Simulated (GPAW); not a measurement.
Records of electronic-structure calculations.

```xyz
10
Lattice="2.577 1.488 4.594 -2.577 1.488 4.594 0.000 -2.976 4.594" Properties=species:S:1:pos:R:3 pbc="T T T" subject="LiTaO3 (R3c): G0W0 with GPAW, start to end" method="DFT, LDA, plane waves, PAW (and 1 further level or step)" program="GPAW 26.7.0" settings_of_one_run="cutoff 600 eV, GPAW PAW setups 1.2.1 data release, 4×4×4 k-mesh, nbands 94" cost="4 runs, 3 min in all on 4 MPI ranks of Intel Xeon 6975P-C (Granite Rapids), shared host (the runs of this entry)" notes="The cell and positions come from the Crystallography Open Database and are kept as given unless a step says otherwise. Limits: no spin-orbit coupling. Only 1 of the mesh’s irreducible points was corrected, so a valley elsewhere could overtake. Bands and cutoff are finite, so the gap is not at the basis limit. The miss can reach some tenths of an eV and take either sign; the mesh is an error of its own." lda_gap="3.75 eV, indirect (only 21 meV under the direct gap)" g0w0_gap_on_the_mesh="5.86 eV" g0w0_gap_over_the_zone_rigid_shift="5.84 eV" gw_settings="4×4×4 mesh, 84 bands, screening to 50 eV, Godby-Needs plasmon pole" known_limits="not at the basis limit; no spin-orbit coupling"
Li    0.000    0.000    3.870
Li    0.000    0.000   10.762
Ta    0.000    0.000    0.012
Ta    0.000    0.000    6.904
O    -0.630   -1.443    5.556
O     1.565    0.176    5.556
O    -0.935    1.267    5.556
O    -1.642   -0.221    7.854
O     0.630    1.533    7.854
O     1.012   -1.312    7.854
```

[Paths, hosts, dates, memory and timing lines, banners, echoed tables and standing remarks are left out of the program output.]

[Logs are printed without paths, hosts, clocks, repeated set-up lines and the standing remarks that a program may print on its own settings, such as how far it seeks lower states.]

[Runs of the session that timed out or met a known fault of the program may be left out.]

[Hosts, paths, dates, database ids (printed as entryN), source tags and the programs' standing remarks are cut or masked in the printed files.]
